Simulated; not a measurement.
# The antisite C_Zn in CaZnC2O6 (R-3) at charge 0

How does the lattice of CaZnC2O6 (R-3) respond to C_Zn at charge 0, and which states lie at the filling edge? The model is a cell of 80 host atoms with 1 Zn taken out and 1 C put in.

Program: an electronic-structure code. Level of theory: plane-wave PAW DFT, PBEsol; relaxation and single points of a defect supercell. Results are calculated unless marked as measured.

### Step 1. Set-up

The cell holds 80 atoms: 8 Ca, 7 Zn, 17 C and 48 O. Its edges and angles: a = 11.991 Å, b = 11.991 Å, c = 11.991 Å, α = 47.3°, β = 47.3°, γ = 47.3°. It derives from CaZnC2O6 (space group R-3). Nearest the centre at fractional (0.250, 0.250, 0.750): C12 at 0.00 Å, O15 at 2.10 Å, O19 at 2.10 Å, O18 at 2.10 Å, O20 at 2.10 Å, O17 at 2.10 Å, O16 at 2.10 Å, C34 at 3.03 Å.

The host's dielectric constants go in as inputs: (3.38, 3.38, 2.61) for the electrons alone, (10.54, 10.54, 8.61) with the ions, from a response run on this crystal (DFPT, PBEsol) at that run's own cell.

The cell's shortest repeat is 9.6 Å.

### Step 2. Relaxing the atoms, PBEsol

Random displacements of about 0.05 Å break the site symmetry at the start, so that the relaxation can reach a distorted minimum if there is one. Forces are taken at one point at (¼, ¼, ¼).

Input file q0.relax/input.yaml:

```yaml
crystal:
  lattice:
    - [4.80970327, 2.77688344, 10.62710257]
    - [-4.80970327, 2.77688344, 10.62710257]
    - [0.0, -5.55376699, 10.62710255]
  atoms:
    - { symbol: Ca, position: [0.0, 0.0, 0.0] }
    - { symbol: Zn, position: [0.25, 0.25, 0.25] }
    - { symbol: C, position: [0.37886208, 0.37886208, 0.37886208] }
    - { symbol: C, position: [0.12113792, 0.12113792, 0.12113792] }
    - { symbol: O, position: [0.36525568, 0.01819241, 0.25096024] }
    - { symbol: O, position: [0.25096024, 0.36525568, 0.01819241] }
    - { symbol: O, position: [0.01819241, 0.25096024, 0.36525568] }
    - { symbol: O, position: [0.13474432, 0.48180759, 0.24903976] }
    - { symbol: O, position: [0.24903976, 0.13474432, 0.48180759] }
    - { symbol: O, position: [0.48180759, 0.24903976, 0.13474432] }
    - { symbol: Ca, position: [0.0, 0.0, 0.5] }
    - { symbol: C, position: [0.25, 0.25, 0.75] }
    - { symbol: C, position: [0.37886208, 0.37886208, 0.87886208] }
    - { symbol: C, position: [0.12113792, 0.12113792, 0.62113792] }
    - { symbol: O, position: [0.36525568, 0.01819241, 0.75096024] }
    - { symbol: O, position: [0.25096024, 0.36525568, 0.51819241] }
    - { symbol: O, position: [0.01819241, 0.25096024, 0.86525568] }
    - { symbol: O, position: [0.13474432, 0.48180759, 0.74903976] }
    - { symbol: O, position: [0.24903976, 0.13474432, 0.98180759] }
    - { symbol: O, position: [0.48180759, 0.24903976, 0.63474432] }
    - { symbol: Ca, position: [0.0, 0.5, 0.0] }
    - { symbol: Zn, position: [0.25, 0.75, 0.25] }
    - { symbol: C, position: [0.37886208, 0.87886208, 0.37886208] }
    - { symbol: C, position: [0.12113792, 0.62113792, 0.12113792] }
    - { symbol: O, position: [0.36525568, 0.51819241, 0.25096024] }
    - { symbol: O, position: [0.25096024, 0.86525568, 0.01819241] }
    - { symbol: O, position: [0.01819241, 0.75096024, 0.36525568] }
    - { symbol: O, position: [0.13474432, 0.98180759, 0.24903976] }
    - { symbol: O, position: [0.24903976, 0.63474432, 0.48180759] }
    - { symbol: O, position: [0.48180759, 0.74903976, 0.13474432] }
    - { symbol: Ca, position: [0.0, 0.5, 0.5] }
    - { symbol: Zn, position: [0.25, 0.75, 0.75] }
    - { symbol: C, position: [0.37886208, 0.87886208, 0.87886208] }
    - { symbol: C, position: [0.12113792, 0.62113792, 0.62113792] }
    - { symbol: O, position: [0.36525568, 0.51819241, 0.75096024] }
    - { symbol: O, position: [0.25096024, 0.86525568, 0.51819241] }
    - { symbol: O, position: [0.01819241, 0.75096024, 0.86525568] }
    - { symbol: O, position: [0.13474432, 0.98180759, 0.74903976] }
    - { symbol: O, position: [0.24903976, 0.63474432, 0.98180759] }
    - { symbol: O, position: [0.48180759, 0.74903976, 0.63474432] }
    - { symbol: Ca, position: [0.5, 0.0, 0.0] }
    - { symbol: Zn, position: [0.75, 0.25, 0.25] }
    - { symbol: C, position: [0.87886208, 0.37886208, 0.37886208] }
    - { symbol: C, position: [0.62113792, 0.12113792, 0.12113792] }
    - { symbol: O, position: [0.86525568, 0.01819241, 0.25096024] }
    - { symbol: O, position: [0.75096024, 0.36525568, 0.01819241] }
    - { symbol: O, position: [0.51819241, 0.25096024, 0.36525568] }
    - { symbol: O, position: [0.63474432, 0.48180759, 0.24903976] }
    - { symbol: O, position: [0.74903976, 0.13474432, 0.48180759] }
    - { symbol: O, position: [0.98180759, 0.24903976, 0.13474432] }
    - { symbol: Ca, position: [0.5, 0.0, 0.5] }
    - { symbol: Zn, position: [0.75, 0.25, 0.75] }
    - { symbol: C, position: [0.87886208, 0.37886208, 0.87886208] }
    - { symbol: C, position: [0.62113792, 0.12113792, 0.62113792] }
    - { symbol: O, position: [0.86525568, 0.01819241, 0.75096024] }
    - { symbol: O, position: [0.75096024, 0.36525568, 0.51819241] }
    - { symbol: O, position: [0.51819241, 0.25096024, 0.86525568] }
    - { symbol: O, position: [0.63474432, 0.48180759, 0.74903976] }
    - { symbol: O, position: [0.74903976, 0.13474432, 0.98180759] }
    - { symbol: O, position: [0.98180759, 0.24903976, 0.63474432] }
    - { symbol: Ca, position: [0.5, 0.5, 0.0] }
    - { symbol: Zn, position: [0.75, 0.75, 0.25] }
    - { symbol: C, position: [0.87886208, 0.87886208, 0.37886208] }
    - { symbol: C, position: [0.62113792, 0.62113792, 0.12113792] }
    - { symbol: O, position: [0.86525568, 0.51819241, 0.25096024] }
    - { symbol: O, position: [0.75096024, 0.86525568, 0.01819241] }
    - { symbol: O, position: [0.51819241, 0.75096024, 0.36525568] }
    - { symbol: O, position: [0.63474432, 0.98180759, 0.24903976] }
    - { symbol: O, position: [0.74903976, 0.63474432, 0.48180759] }
    - { symbol: O, position: [0.98180759, 0.74903976, 0.13474432] }
    - { symbol: Ca, position: [0.5, 0.5, 0.5] }
    - { symbol: Zn, position: [0.75, 0.75, 0.75] }
    - { symbol: C, position: [0.87886208, 0.87886208, 0.87886208] }
    - { symbol: C, position: [0.62113792, 0.62113792, 0.62113792] }
    - { symbol: O, position: [0.86525568, 0.51819241, 0.75096024] }
    - { symbol: O, position: [0.75096024, 0.86525568, 0.51819241] }
    - { symbol: O, position: [0.51819241, 0.75096024, 0.86525568] }
    - { symbol: O, position: [0.63474432, 0.98180759, 0.74903976] }
    - { symbol: O, position: [0.74903976, 0.63474432, 0.98180759] }
    - { symbol: O, position: [0.98180759, 0.74903976, 0.63474432] }
  host:
    repeats: [2, 2, 2]
    atoms:
      - { symbol: Ca, position: [0.0, 0.0, 0.0] }
      - { symbol: Zn, position: [0.5, 0.5, 0.5] }
      # ... 8 more atoms of the perfect host
basis:
  ecutwfc: 420
  xc_grid: 2
hamiltonian:
  xc: pbesol
kpoints:
  mp_grid: { grid: [1, 1, 1], shift: [0.25, 0.25, 0.25] }
scf:
  occupations: { method: fixed }
  max_iter: 60
output:
  forces: true
  charged_corrections:
    epsilon: [3.38, 3.38, 2.61]
    static_epsilon: [10.54, 10.54, 8.61]
    defect_position: [0.25, 0.25, 0.75]
relax:
  f_tol: 0.02
  max_steps: 80
  random_displacement: { amplitude: 0.05, seed: 1658 }
checkpoint:
  write: "../q0.relax.run"
  compress: false
  write_wavefunctions: true
  write_every: 100000
```

On the command line:

```console
dft run input.yaml --threads 4 --pin off --max-ram 7536MiB --backend cpu --events-out ev --progress --plain --runs-dir out
```

Numbers of over 12 decimals in the logs are rounded to 6 here.

The program printed:

```text
[... repeated set-up lines and file paths are left out, and long positions are rounded to six places ...]
Engine: dft, x86_64-unknown-linux-gnu
Pseudopotentials: kind: paw
Pseudopotential: Ca, paw, valence charge 10, recommended cutoff 420 eV (normal), Ca.paw
Pseudopotential: Zn, paw, valence charge 12, recommended cutoff 420 eV (normal), Zn.paw
Pseudopotential: C, paw, valence charge 4, recommended cutoff 420 eV (normal), C.paw
Pseudopotential: O, paw, valence charge 6, recommended cutoff 420 eV (normal), O.paw
Functional definition: PBEsol
  exchange = pbesol_x
  correlation = pbesol_c
Crystal: 80 atoms, lattice volume = 851.613 Å³
Basis set: ecut = 420 eV, 16631 PW (Γ), exchange–correlation on 162×162×162 points (8 copies of the dense FFT grid, shifted against one another)
Bands: 340, of which v1, the nominal top of the filled ones, is band 260 counted from 1 (259 counted from 0)
Symmetry: 1 space group operations
k-points: 1
Non-local potential: Ca, projectors of the file, l = 0: 3, l = 1: 2, l = 2: 2
Non-local potential: Zn, projectors of the file, l = 0: 2, l = 1: 2, l = 2: 3, l = 3: 1
Non-local potential: C, projectors of the file, l = 0: 2, l = 1: 2, l = 2: 1
Non-local potential: O, projectors of the file, l = 0: 2, l = 1: 2, l = 2: 1
PAW form: soft (Blöchl's): semilocal exchange-correlation on the pseudo side does not see the compensation charge
PAW frozen core: Ca, regenerated for the run's functional, and the local potential with it (the file was generated under x = pbe(κ = 0.804, μ = 0.219515), c = pbe(β = 0.066725))
PAW frozen core: Zn, regenerated for the run's functional, and the local potential with it (the file was generated under x = pbe(κ = 0.804, μ = 0.219515), c = pbe(β = 0.066725))
PAW frozen core: C, regenerated for the run's functional, and the local potential with it (the file was generated under x = pbe(κ = 0.804, μ = 0.219515), c = pbe(β = 0.066725))
PAW frozen core: O, regenerated for the run's functional, and the local potential with it (the file was generated under x = pbe(κ = 0.804, μ = 0.219515), c = pbe(β = 0.066725))
PAW one-centre angular grid: Ca, 110 points (default); XC on 64 Gauss nodes
PAW one-centre angular grid: Zn, 590 points (default); XC on 64 Gauss nodes
PAW one-centre angular grid: C, 110 points (default); XC on 64 Gauss nodes
PAW one-centre angular grid: O, 110 points (default); XC on 64 Gauss nodes
Initial density: superposition of atomic densities (neutral atoms: chi_scale 0, normalization atom), corrected by the library's trained network
Initial wavefunctions: pseudopotential atomic-orbital guess
Functional: x = pbesol(κ = 0.804, μ = 0.123457), c = pbesol(β = 0.046)
SCF iter   1: F=—  HF=-68449.343964 eV  |F-HF|=—  |Δ(HF+E_count)|=         —  Δρ=1.19e-2  dr2=9.64e-1  ethr=1.77e-3  ⟨swp⟩=5.0  Hψ=1069  notcnv=0  defer=78
preconditioner: auto → Resta (q_TF=auto, 2.513 Å⁻¹)  ε∞=4.1  [insulator: Δε(μ)=2.783 eV  Ē_g=16.231 eV  n_scr=218 (ndim 8)  ℏωp=28.6 eV  f_vac=0.030  ε∞_Penn≈4.1]
SCF iter   2: F=—  HF=-68449.059430 eV  |F-HF|=—  |Δ(HF+E_count)|=   2.85e-1  Δρ=2.78e-3  dr2=7.67e-2  ethr=1.85e-4  ⟨swp⟩=2.0  Hψ=530  notcnv=0  defer=78
SCF iter   3: F=—  HF=-68449.047099 eV  |F-HF|=—  |Δ(HF+E_count)|=   1.23e-2  Δρ=1.26e-3  dr2=1.39e-2  ethr=1.48e-5  ⟨swp⟩=3.0  Hψ=520  notcnv=0  defer=78
SCF iter   4: F=—  HF=-68449.046119 eV  |F-HF|=—  |Δ(HF+E_count)|=   9.79e-4  Δρ=4.88e-4  dr2=2.13e-3  ethr=2.67e-6  ⟨swp⟩=2.0  Hψ=446  notcnv=0  defer=78
SCF iter   5: F=—  HF=-68449.047004 eV  |F-HF|=—  |Δ(HF+E_count)|=   8.84e-4  Δρ=2.29e-4  dr2=5.56e-4  ethr=4.09e-7  ⟨swp⟩=2.0  Hψ=582  notcnv=0  defer=78
SCF iter   6: F=—  HF=-68449.046969 eV  |F-HF|=—  |Δ(HF+E_count)|=   3.44e-5  Δρ=9.09e-5  dr2=7.82e-5  ethr=1.07e-7  ⟨swp⟩=2.0  Hψ=504  notcnv=0  defer=78
SCF iter   7: F=—  HF=-68449.046966 eV  |F-HF|=—  |Δ(HF+E_count)|=   3.60e-6  Δρ=3.66e-5  dr2=1.31e-5  ethr=1.50e-8  ⟨swp⟩=2.0  Hψ=504  notcnv=0  defer=78
SCF iter   8: F=-68449.046964 eV  HF=-68449.046966 eV  |F-HF|=2.19e-6  |Δ(HF+E_count)|=   8.71e-7  Δρ=2.06e-5  dr2=3.07e-6  ethr=1.92e-9  ⟨swp⟩=4.0  Hψ=1044  notcnv=0
SCF 1 converged in 8 iterations: F = -68449.046964 eV  dr2 = 3.07e-6
  greatest PAW one-centre occupation: 0.996 electrons in one spin orbital (limit 2), on the Ca atom at site 30 (counted from 0), in its partial waves of l = 0
relax step   1: F+E_penalty+E_count = -68449.04696427 eV  Δ(F+E_penalty+E_count) = +0.000e0 eV  max|allowed force component| = 5.212e0 eV/Å  Δτ_max = 0.0000 Å  (8 SCF iters, dr2 threshold 1.00e-5 eV, accepted)
[... the SCF cycles and remarks between the steps are left out from here to the last step ...]
relax step   2: F+E_penalty+E_count = -68450.16978331 eV  Δ(F+E_penalty+E_count) = -1.123e0 eV  max|allowed force component| = 3.217e0 eV/Å  Δτ_max = 0.1967 Å  (7 SCF iters, dr2 threshold 1.00e-4 eV, accepted)
relax step   3: F+E_penalty+E_count = -68451.88853466 eV  Δ(F+E_penalty+E_count) = -1.719e0 eV  max|allowed force component| = 8.624e-1 eV/Å  Δτ_max = 0.2000 Å  (7 SCF iters, dr2 threshold 1.00e-4 eV, accepted)
relax step   4: F+E_penalty+E_count = -68452.22060933 eV  Δ(F+E_penalty+E_count) = -3.321e-1 eV  max|allowed force component| = 1.144e0 eV/Å  Δτ_max = 0.2000 Å  (7 SCF iters, dr2 threshold 5.35e-5 eV, accepted)
relax step   5: F+E_penalty+E_count = -68452.53420804 eV  Δ(F+E_penalty+E_count) = -3.136e-1 eV  max|allowed force component| = 1.313e0 eV/Å  Δτ_max = 0.1923 Å  (7 SCF iters, dr2 threshold 9.41e-5 eV, accepted)
relax step   6: F+E_penalty+E_count = -68452.75712941 eV  Δ(F+E_penalty+E_count) = -2.229e-1 eV  max|allowed force component| = 2.500e0 eV/Å  Δτ_max = 0.1925 Å  (7 SCF iters, dr2 threshold 1.00e-4 eV, accepted)
relax step   7: F+E_penalty+E_count = -68453.04463963 eV  Δ(F+E_penalty+E_count) = -2.875e-1 eV  max|allowed force component| = 1.139e0 eV/Å  Δτ_max = 0.1212 Å  (6 SCF iters, dr2 threshold 1.00e-4 eV, accepted)
relax step   8: F+E_penalty+E_count = -68453.28258277 eV  Δ(F+E_penalty+E_count) = -2.379e-1 eV  max|allowed force component| = 6.738e-1 eV/Å  Δτ_max = 0.2000 Å  (7 SCF iters, dr2 threshold 1.00e-4 eV, accepted)
relax step   9: F+E_penalty+E_count = -68453.41233332 eV  Δ(F+E_penalty+E_count) = -1.298e-1 eV  max|allowed force component| = 5.952e-1 eV/Å  Δτ_max = 0.1014 Å  (6 SCF iters, dr2 threshold 9.43e-5 eV, accepted)
relax step  10: F+E_penalty+E_count = -68453.50698815 eV  Δ(F+E_penalty+E_count) = -9.465e-2 eV  max|allowed force component| = 8.790e-1 eV/Å  Δτ_max = 0.0890 Å  (6 SCF iters, dr2 threshold 1.00e-4 eV, accepted)
relax step  11: F+E_penalty+E_count = -68453.56170464 eV  Δ(F+E_penalty+E_count) = -5.472e-2 eV  max|allowed force component| = 7.266e-1 eV/Å  Δτ_max = 0.0510 Å  (5 SCF iters, dr2 threshold 1.00e-4 eV, accepted)
relax step  12: F+E_penalty+E_count = -68453.29390836 eV  Δ(F+E_penalty+E_count) = +2.678e-1 eV  max|allowed force component| = 1.593e0 eV/Å  Δτ_max = 0.2000 Å  (7 SCF iters, dr2 threshold 1.00e-4 eV, rejected (line search))
relax step  13: F+E_penalty+E_count = -68453.60701458 eV  Δ(F+E_penalty+E_count) = -4.531e-2 eV  max|allowed force component| = 2.799e-1 eV/Å  Δτ_max = 0.0538 Å  (10 SCF iters, accepted)
relax step  14: F+E_penalty+E_count = -68453.53362886 eV  Δ(F+E_penalty+E_count) = +7.339e-2 eV  max|allowed force component| = 3.094e-1 eV/Å  Δτ_max = 0.1000 Å  (8 SCF iters, dr2 threshold 1.16e-5 eV, rejected (line search))
relax step  15: F+E_penalty+E_count = -68453.61590120 eV  Δ(F+E_penalty+E_count) = -8.887e-3 eV  max|allowed force component| = 2.569e-1 eV/Å  Δτ_max = 0.0335 Å  (10 SCF iters, accepted)
relax step  16: F+E_penalty+E_count = -68453.62046690 eV  Δ(F+E_penalty+E_count) = -4.566e-3 eV  max|allowed force component| = 6.106e-2 eV/Å  Δτ_max = 0.0273 Å  (5 SCF iters, dr2 threshold 9.80e-6 eV, accepted)
relax step  17: F+E_penalty+E_count = -68453.62186921 eV  Δ(F+E_penalty+E_count) = -1.402e-3 eV  max|allowed force component| = 3.377e-2 eV/Å  Δτ_max = 0.0078 Å  (7 SCF iters, accepted)
relax step  18: F+E_penalty+E_count = -68453.61469676 eV  Δ(F+E_penalty+E_count) = +7.172e-3 eV  max|allowed force component| = 1.016e-1 eV/Å  Δτ_max = 0.0630 Å  (9 SCF iters, rejected (line search))
relax step  19: F+E_penalty+E_count = -68453.62248305 eV  Δ(F+E_penalty+E_count) = -6.138e-4 eV  max|allowed force component| = 4.095e-2 eV/Å  Δτ_max = 0.0129 Å  (9 SCF iters, accepted)
relax step  20: F+E_penalty+E_count = -68453.62180699 eV  Δ(F+E_penalty+E_count) = +6.761e-4 eV  max|allowed force component| = 5.832e-2 eV/Å  Δτ_max = 0.0091 Å  (6 SCF iters, dr2 threshold 5.13e-7 eV, rejected (line search))
relax step  21: F+E_penalty+E_count = -68453.62259106 eV  Δ(F+E_penalty+E_count) = -1.080e-4 eV  max|allowed force component| = 3.486e-2 eV/Å  Δτ_max = 0.0037 Å  (7 SCF iters, accepted)
relax step  22: F+E_penalty+E_count = -68453.62215038 eV  Δ(F+E_penalty+E_count) = +4.407e-4 eV  max|allowed force component| = 4.414e-2 eV/Å  Δτ_max = 0.0081 Å  (6 SCF iters, dr2 threshold 8.81e-7 eV, rejected (line search))
SCF iter   1: F=—  HF=-68453.622447 eV  |F-HF|=—  |Δ(HF+E_count)|=         —  Δρ=6.93e-4  dr2=1.98e-3  ethr=3.40e-6  ⟨swp⟩=5.0  Hψ=673  notcnv=0  defer=78
SCF iter   2: F=—  HF=-68453.621853 eV  |F-HF|=—  |Δ(HF+E_count)|=   5.94e-4  Δρ=3.26e-4  dr2=3.83e-4  ethr=3.81e-7  ⟨swp⟩=2.0  Hψ=528  notcnv=0  defer=78
SCF iter   3: F=—  HF=-68453.621742 eV  |F-HF|=—  |Δ(HF+E_count)|=   1.11e-4  Δρ=7.96e-5  dr2=4.29e-5  ethr=7.37e-8  ⟨swp⟩=2.0  Hψ=517  notcnv=0  defer=75
SCF iter   4: F=—  HF=-68453.622693 eV  |F-HF|=—  |Δ(HF+E_count)|=   9.52e-4  Δρ=3.08e-5  dr2=7.17e-6  ethr=8.25e-9  ⟨swp⟩=2.0  Hψ=517  notcnv=0  defer=75
SCF iter   5: F=—  HF=-68453.622693 eV  |F-HF|=—  |Δ(HF+E_count)|=   8.35e-7  Δρ=8.96e-6  dr2=9.43e-7  ethr=1.38e-9  ⟨swp⟩=2.0  Hψ=517  notcnv=0  defer=75
SCF iter   6: F=—  HF=-68453.622693 eV  |F-HF|=—  |Δ(HF+E_count)|=   2.56e-8  Δρ=4.96e-6  dr2=1.80e-7  ethr=1.81e-10  ⟨swp⟩=2.0  Hψ=517  notcnv=0  defer=75
SCF iter   7: F=-68453.622693 eV  HF=-68453.622693 eV  |F-HF|=1.02e-8  |Δ(HF+E_count)|=   2.70e-8  Δρ=1.99e-6  dr2=2.76e-8  ethr=1.92e-11  ⟨swp⟩=4.0  Hψ=1044  notcnv=0
SCF 23 converged in 7 iterations: F = -68453.622693 eV  dr2 = 2.76e-8
relax step  23: F+E_penalty+E_count = -68453.62269258 eV  Δ(F+E_penalty+E_count) = -1.015e-4 eV  max|allowed force component| = 1.195e-2 eV/Å  Δτ_max = 0.0039 Å  (7 SCF iters, accepted)
NSCF: frozen V_eff on 1 k-points
the band table was solved once a step of the walk had ended and its energy, with any forces and stress, was formed, with the checks that follow a solve (1479 applications of the Hamiltonian). They found nothing against the state; [...]
SCF converged after 7 iterations
Free energy (F): -68453.622693 eV
Harris-Foulkes:  -68453.622693 eV  (|F-HF|=1.02e-8)
Internal energy: -68453.622693 eV  (E = F + TS)
E sigma→0 (E₀):  -68453.622693 eV
Fermi energy:    7.001271 eV
--- Per-component energies (eV) ---
  E_band       = -2062.121264
  E_kinetic    = 13093.545392
  E_local      = -39068.723628  (includes V_loc(G=0)·N_el)
  E_nonlocal   = 7673.704096
  E_hartree    = 14324.623660
  E_xc         = -6306.418549
  E_vxc        = -7176.689260  (∫ρ·V_xc dr)
  E_paw        = -28237.140204  (= ΣΔE_a)
  E_vpaw       = -5233.320700  (= ΣTr[D̂ρ^β])
  E_aug_tail   = 0.116307  (compensation charges beyond the density's cutoff)
  E_ewald      = -29941.914135
  E_core_change = 8.584367  (= ΣΔE_core)
  E_smearing   = -0.000000  (= −TS)
  E_closure    = -0.000000  (closes the sum)
  Σ components = -68453.622693   (vs F -68453.622693, Δ=0.00e0)
--- Forces (eV/Å), atoms counted from 1 ---
  atom   1  Ca    -0.00061020    -0.00037080     0.00139799
  atom   2  Zn    -0.00007777     0.00019918    -0.00010727
  atom   3  C      0.00867565     0.00651033     0.00260413
  [... 8 atoms left out ...]
  atom  12  C      0.00121429     0.00335320     0.00037452
  [... 2 atoms left out ...]
  atom  15  O     -0.00341180     0.00423517    -0.00156765
  atom  16  O     -0.00568816    -0.01055619    -0.00519890
  atom  17  O      0.00593138    -0.00482655     0.00217059
  atom  18  O     -0.00012648    -0.00434547    -0.00200530
  atom  19  O      0.00086764     0.00036927     0.00163784
  atom  20  O     -0.01019571    -0.00111593     0.00310912
  [... 32 atoms left out ...]
  atom  53  C     -0.00792898     0.00576012    -0.00416046
  atom  54  C      0.01195261    -0.00358848    -0.00308989
  [... 26 atoms left out ...]
  max |Σ_I F_I| component: 1.40e-4 eV/Å
--- Band table (eV) ---
  k-point 0: bands = ["-32.8118", "-32.6796", "-32.6175", "-32.4930", [... 332 left out ...] "15.1732", "15.4146", "15.5524", "15.6103"]
--- Relaxed structure (23 steps of the walk, 18 accepted, 0 SCFs on fresh bases) ---
  F+E_penalty+E_count = -68453.62269258 eV   max|allowed force component| = 1.195e-2 eV/Å
  atoms:
    - { symbol: Ca, position: [0.014202, 0.009772, -0.018291] }
    - { symbol: Zn, position: [0.247236, 0.250554, 0.248703] }
    - { symbol: C, position: [0.393983, 0.358325, 0.365220] }
    [... 8 atoms left out ...]
    - { symbol: C, position: [0.188490, 0.293243, 0.794606] }
    [... 2 atoms left out ...]
    - { symbol: O, position: [0.329801, -0.013787, 0.768570] }
    - { symbol: O, position: [0.268996, 0.323866, 0.477643] }
    - { symbol: O, position: [0.032108, 0.265446, 0.878111] }
    - { symbol: O, position: [0.107280, 0.459871, 0.789042] }
    - { symbol: O, position: [0.228463, 0.178792, 0.941509] }
    - { symbol: O, position: [0.528557, 0.238744, 0.655150] }
    [... 32 atoms left out ...]
    - { symbol: C, position: [0.884220, 0.389972, 0.877931] }
    - { symbol: C, position: [0.644670, 0.111413, 0.626032] }
    [... 26 atoms left out ...]
```

Wall time 4.8 min (4 threads of Intel Xeon 6975P-C (Granite Rapids), shared host); peak memory 2.1 GiB; 12 min of CPU time.

[end of part 1 of 2]

[Logs are printed without paths, hosts, clocks, repeated set-up lines and the standing remarks that a program may print on its own settings, such as how far it seeks lower states.]

[Hosts, paths, dates, database ids (printed as entryN), source tags and the programs' standing remarks are cut or masked in the printed files.]

[A defect's name tells the site on which it was built; relaxed atoms can leave that site.]

[For some hosts the program warned that the k-mesh of the response run may be too coarse for force constants and the static dielectric constant; such warnings are not shown here.]
